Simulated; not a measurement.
# Charge state −1 of P_Zn in ZnS (F-43m), part 2 of 2

One charge state (−1) of a substitutional impurity in ZnS (F-43m), run in a cell of 54 host atoms with 1 Zn taken out and 1 P put in.

Plane-wave PAW DFT, r2SCAN; relaxation and single points of a defect supercell at fixed charge in a uniform background.

So far: The structure; Relaxation, r2SCAN.

## 3. Single point on the relaxed structure

Level of this step: plane-wave PAW DFT, r2SCAN; single point of a charged defect supercell on the structure relaxed with r2SCAN; PAW set soft_1.

Defect states can disperse in a cell of this size, so the energy is taken again at a 2×2×2 shifted mesh, on the relaxed structure. This run also reports how far each state near the gap is spread, and the spin density at the nuclei.

The sampling is now a 2×2×2 shifted mesh.

The input, qm1_M2.point/input.yaml:

```yaml
crystal:
  checkpoint: "../qm1_M2.relax.run"
  host: checkpoint
total_charge: -1
basis:
  ecutwfc: 500
  xc_grid: 2
hamiltonian:
  xc: r2scan
  pseudopotentials: { kind: paw, paw: { folder: soft_1 } }
kpoints:
  mp_grid: { grid: [2, 2, 2], shift: [0.5, 0.5, 0.5] }
magnetization:
  spin_polarized: true
  initial_magnetization: 2
  spin_locking: { lock_magnetization: hard }
scf:
  occupations: { method: fermi_dirac, width: 0.01 }
  max_iter: 80
output:
  forces: true
  eigenvalues: true
  charged_corrections:
    epsilon: 6.09
    static_epsilon: 9.21
    defect_position: [0.666667, 0.333333, 0.666667]
  eigenstates: { localisation: true }
  populations: true
  efg: {}
checkpoint:
  read: "../qm1_M2.relax.run"
  write: "../qm1_M2.point.run"
  compress: false
  write_wavefunctions: false
  write_every: 100000
```

The run is started by

```bash
$ dft run input.yaml --threads 4 --pin off --max-ram 15073MiB --backend cpu --events-out ev --progress --plain --runs-dir out
```

Numbers of over 12 decimals in the logs are rounded to 6 here.

What it wrote:

```text
[...]
crystal.checkpoint: the structure is that of <dir>, a `relax` run, at its step 28: its result, under r2scan at a charge of -1 e; 54 atoms read, 0 with a starting moment; crystal.structure_sha256 for this input is
[...]
Crystal: 54 atoms, lattice volume = 1057.178 Å³
Basis set: ecut = 500 eV, 26813 PW (Γ), exchange–correlation on 180×180×180 points (8 copies of the dense FFT grid, shifted against one another)
Bands: 295, of which v1, the nominal top of the filled ones, is band 240 counted from 1 (239 counted from 0)
Symmetry: 1 space group operations
[...]
k-points: 4 of 8 (time reversal used)
[...]
Stability of the state it starts from, as read at its close in the collinear treatment: not read, because the mixer in use, unlike msr1, does not test its closes by its own steps (another_mixer); its run was given moments
Starting moments: Σ|m| = 2 μB on 54 of 54 sites; this step starts from the density that it was given
[...]
SCF iter  11: F=-111724.533739 eV  HF=-111724.533740 eV  |F-HF|=1.46e-8  |Δ(HF+E_count)|=   5.60e-8  Δρ=9.34e-7 (↑9.16e-7 ↓9.34e-7)  dr2=2.79e-8  dr2_τ=3.49e-10  dr2_m=9.38e-10  M=2.000 μB ∫|m|=2.126 μB  ethr=2.08e-11  ⟨swp⟩=20.0  Hψ=14668  notcnv=0
SCF 1 converged in 11 iterations: F = -111724.533739 eV  dr2 = 2.79e-8
[...]
this state was not tested for a lower state beside it, because the mixer in use, unlike msr1, does not test its closes by its own steps (another_mixer; see scf.mixing.algorithm and scf.lower_state_search)
SCF converged after 11 iterations
Magnetization: 2.0000 μB (241.0000 up, 239.0000 down)
Absolute magnetization: 2.1307 μB (∫|ρ↑−ρ↓|, with the PAW one-centre terms)
[...]
Per-site moments (μB) at R_I (Å): [(0.000196819, 0.959834), (0.00498306, 0.955235), (2.5548608086642468e-5, 0.961378), [... 51 left out ...]
Free energy (F): -111724.533739 eV
[...]
Internal energy: -111724.533739 eV  (E = F + TS)
E sigma→0 (E₀):  -111724.533739 eV
Fermi energy:    7.689345 (↑ 7.973739, ↓ 7.360516) eV
[...]
--- Forces (eV/Å), atoms counted from 1 ---
  atom   1  Zn     0.01990952     0.02893345     0.03470304
  atom   2  S     -0.00394659    -0.01304121     0.00011850
  [... 6 atoms left out ...]
  atom   9  Zn     0.03746638     0.01653250     0.01386002
  [... 1 atom left out ...]
  atom  11  Zn     0.01500704     0.01494423     0.01853561
  [... 10 atoms left out ...]
  atom  22  S     -0.04424686    -0.03083852    -0.03539647
  [... 1 atom left out ...]
  atom  24  S      0.02850277    -0.04318139    -0.08639566
  [... 3 atoms left out ...]
  atom  28  S      0.02792728    -0.09531335    -0.04182822
  atom  29  Zn     0.02785352     0.03495138     0.03094818
  [... 10 atoms left out ...]
  atom  40  S     -0.15530680     0.01423559     0.01467996
  atom  41  Zn     0.02634266     0.02404629     0.03566136
  [... 3 atoms left out ...]
  atom  45  Zn     0.02699082     0.03506644     0.01705756
  [... 1 atom left out ...]
  atom  47  P      0.09013513     0.05977414     0.05426731
  [... 7 atoms left out ...]
  max |Σ_I F_I| component: 1.57e-3 eV/Å
--- PAW observables at the nuclei: V_zz in 10²¹ V/m², potentials from the cell's mean, atoms counted from 1 ---
  [... 16 lines on atoms farther from the defect left out ...]
  atom   9  Zn V_zz =    -2.827128   η = 0.6116   by run symmetry: allowed
            electrostatic potential = -3942.494053 V   contact ρ = 169879.238049 e/Å³   contact ρ_s (e/Å³): all electrons +0.127977, valence +0.127153
  [... 2 lines on atoms farther from the defect left out ...]
  atom  11  Zn V_zz =    -3.207125   η = 0.2624   by run symmetry: allowed
[...]
atom  22  S  V_zz =    -4.819823   η = 0.0608   by run symmetry: allowed
[...]
atom  24  S  V_zz =    -3.154660   η = 0.3589   by run symmetry: allowed
[...]
atom  28  S  V_zz =    -3.201926   η = 0.3298   by run symmetry: allowed
[...]
atom  29  Zn V_zz =    -3.382848   η = 0.3199   by run symmetry: allowed
[...]
atom  40  S  V_zz =    -5.993770   η = 0.0855   by run symmetry: allowed
[...]
atom  41  Zn V_zz =    -3.244000   η = 0.3557   by run symmetry: allowed
[...]
atom  45  Zn V_zz =    -3.210746   η = 0.3470   by run symmetry: allowed
[...]
atom  47  P  V_zz =   +11.474484   η = 0.1243   by run symmetry: allowed
[...]
--- Charged-cell corrections in eV (Makov–Payne, q = -1.000 e, ε = 6.090 of the electrons, 9.210 with the ions) ---
[...]
E_corr1          = +0.335193  (monopole, q²α_M/2εL)
  F Makov-Payne    = n/a  (the rows are of the electrons' constant alone; dft place-levels tells what screens the charge)
[...]
--- Band table (eV; the first three rows and the last of 8) ---
[...]
[... further k-points left out ...]
--- Löwdin populations: 54 sites ---
  site symbol       q [e]    m [muB]
     0     Zn     10.6793     0.0000
     1      S      7.1392     0.0047
  [... 6 atoms left out ...]
     8     Zn     10.6777     0.0018
  [... 1 atom left out ...]
    10     Zn     10.6795    -0.0009
  [... 10 atoms left out ...]
    21      S      7.0645     0.0704
  [... 1 atom left out ...]
    23      S      6.8533     0.0810
  [... 3 atoms left out ...]
    27      S      6.8569     0.0799
    28     Zn     10.6833    -0.0005
  [... 10 atoms left out ...]
    39      S      7.0542     0.1050
    40     Zn     10.6824     0.0016
  [... 3 atoms left out ...]
    44     Zn     10.6823     0.0017
  [... 1 atom left out ...]
    46      P      5.1233     1.4609
  [... 7 atoms left out ...]
  spilling = 0.010847 (of n_electrons = 480.000000)
```

Elapsed: 7.6 min, on 4 threads of Arm Neoverse V1, shared host; peak memory 8.1 GiB.

In the SCF lines HF is the Harris–Foulkes energy and dr2 the Hartree energy of the density residual, in eV; the loop may stop once dr2 is under the threshold and the program's other checks hold. Hψ counts applications of the Hamiltonian.

Under r2SCAN at a 2×2×2 shifted mesh the largest force component on this structure is 0.16 eV/Å, so it isn't at rest in these settings.

States next to the filling edge at the first k-point, on the run's own zero (eigenstates.tsv). The participation number counts the atoms that a state is spread over, of 54; bands count from 0.

```csv
spin,band,energy (eV),occupation,participation,largest share on,share
down,233,5.067,1.00,32.0,S40,0.07
down,234,5.105,1.00,30.8,S22,0.11
down,235,5.202,1.00,15.6,S22,0.18
down,236,5.450,1.00,38.5,S22,0.05
down,237,5.547,1.00,29.8,S40,0.10
down,238,5.999,1.00,6.3,S28,0.22
down,239,8.173,0.00,3.7,P47,0.50
down,240,8.440,0.00,3.7,P47,0.50
down,241,8.764,0.00,50.8,Zn31,0.03
down,242,9.443,0.00,45.1,Zn33,0.03
down,243,9.620,0.00,39.1,Zn21,0.07
up,235,5.098,1.00,30.3,S40,0.10
up,236,5.438,1.00,38.4,S22,0.04
up,237,5.500,1.00,36.5,S22,0.06
up,238,5.536,1.00,7.8,S28,0.21
up,239,6.676,1.00,3.9,P47,0.48
up,240,6.927,1.00,3.5,P47,0.50
up,241,8.742,0.00,50.4,Zn31,0.03
up,242,9.431,0.00,46.0,Zn33,0.03
up,243,9.602,0.00,39.7,Zn21,0.07
up,244,9.704,0.00,45.1,Zn37,0.04
up,245,9.718,0.00,45.4,Zn39,0.04
```

Under r2SCAN at the first k-point of a 2×2×2 shifted mesh, the highest filled state is spin up, spread over 4 of 54 atoms, and the lowest empty one, 1.25 eV above it, is spin down, spread over 4 of 54 atoms.

Löwdin populations of the atoms near the centre, and their excess over far atoms of the same element, which can also hold differences between inequivalent host sites (the log counts sites from 0):

```csv
atom,distance from the centre (Å),electrons,excess
P47,1.08,5.123,-
S22,2.18,7.065,-0.077
S40,2.35,7.054,-0.087
S28,2.68,6.857,-0.285
S24,2.69,6.853,-0.288
Zn41,3.71,10.682,0.003
Zn45,3.71,10.682,0.003
Zn29,3.74,10.683,0.004
```

The largest moments in the atoms' spheres: P47 0.68, S40 0.07, S24 0.06, S28 0.06, S22 0.05, S30 0.02 μB.

Isotropic hyperfine couplings from the contact spin densities (Fermi contact term with core polarisation, no dipolar part), the largest:

```csv
atom,isotope,distance from the centre (Å),contact spin density (e/Å³),A (MHz)
P47,31P,1.08,1.65,221.0
S40,33S,2.35,1.64,41.7
S22,33S,2.18,1.27,32.4
S30,33S,4.45,0.534,13.6
Zn37,67Zn,3.92,0.635,13.2
Zn51,67Zn,3.92,0.627,13.0
S28,33S,2.68,0.362,9.2
S24,33S,2.69,0.360,9.2
Zn49,67Zn,6.56,0.343,7.1
Zn25,67Zn,3.86,0.305,6.3
```

From the caveats of place-levels on the r2SCAN run of this state at a 2×2×2 shifted mesh, each cut to its opening words:

- charge −1 (2 μB): its alignment with the host at atomic sites is doubtful: the mean over the far sites moves by +0.0942 eV from their farther parts to their nearer, more than [...]
- charge −1 (2 μB): flagged: stability check not made

## 4. Summary of results

```yaml
charge: −1
total_moment: 2.00 μB, locked in the input
energy_over_the_lowest_state_of_this_charge_uncorrected: 0.18 eV
energy_gained_in_the_first_finished_relaxation_of_this_state_as_set_up: 2.48 eV, from the randomly displaced start
largest_displacement_from_the_ideal_sites: 1.08 Å
neighbours_of_p47: S 2.32, S 2.32, S 2.89, Zn 3.03, Zn 3.04, S 3.10 Å
correction_by_place_levels_image_charge_and_alignment_r2scan: 0.22 eV
move_of_p47_off_its_site: 1.08 Å
highest_filled_state_at_the_first_k_point: spin up, spread over 4 of 54 atoms
lowest_empty_state_at_the_first_k_point: 1.25 eV above it, spin down, spread over 4 of 54 atoms
```

What this shows: At charge −1 the cell relaxes by 2.48 eV from its start (a figure that depends in part on that start) in its first finished relaxation; after the last one (r2SCAN) atoms stand up to 1.08 Å from the ideal sites; at the first k-point the highest filled state is spread over 4 of 54 atoms and the lowest empty one lies 1.25 eV above it. place-levels (r2SCAN) holds charge −1 at 0 μB (lowest) and 2 μB (0.23 eV over the lowest), and puts (0/−1) at 2.19 eV above the valence top, with a gap of 2.70 eV. Another run of this charge, with another spin or start, lies 0.18 eV lower under r2SCAN at a 2×2×2 shifted mesh, a margin that sampling or further relaxation can turn. The energy fell by 2.476 eV from the randomly displaced start; against the sites as typed, P47 ends farthest off, by 1.08 Å, once the mean shift is taken out. P47 ends 1.08 Å from where it was put, so the defect's name tells the start alone. Keep in mind: r2SCAN makes the gap too small and tends to spread out bound carriers; force components of up to 0.16 eV/Å remain in a run at the final settings.

[Logs are printed without paths, hosts, clocks, repeated set-up lines and the standing remarks that a program may print on its own settings, such as how far it seeks lower states.]

[Hosts, paths, dates, database ids (printed as entryN), source tags and the programs' standing remarks are cut or masked in the printed files.]

[A defect's name tells the site on which it was built; relaxed atoms can leave that site.]

[For some hosts the program warned that the k-mesh of the response run may be too coarse for force constants and the static dielectric constant; such warnings are not shown here.]
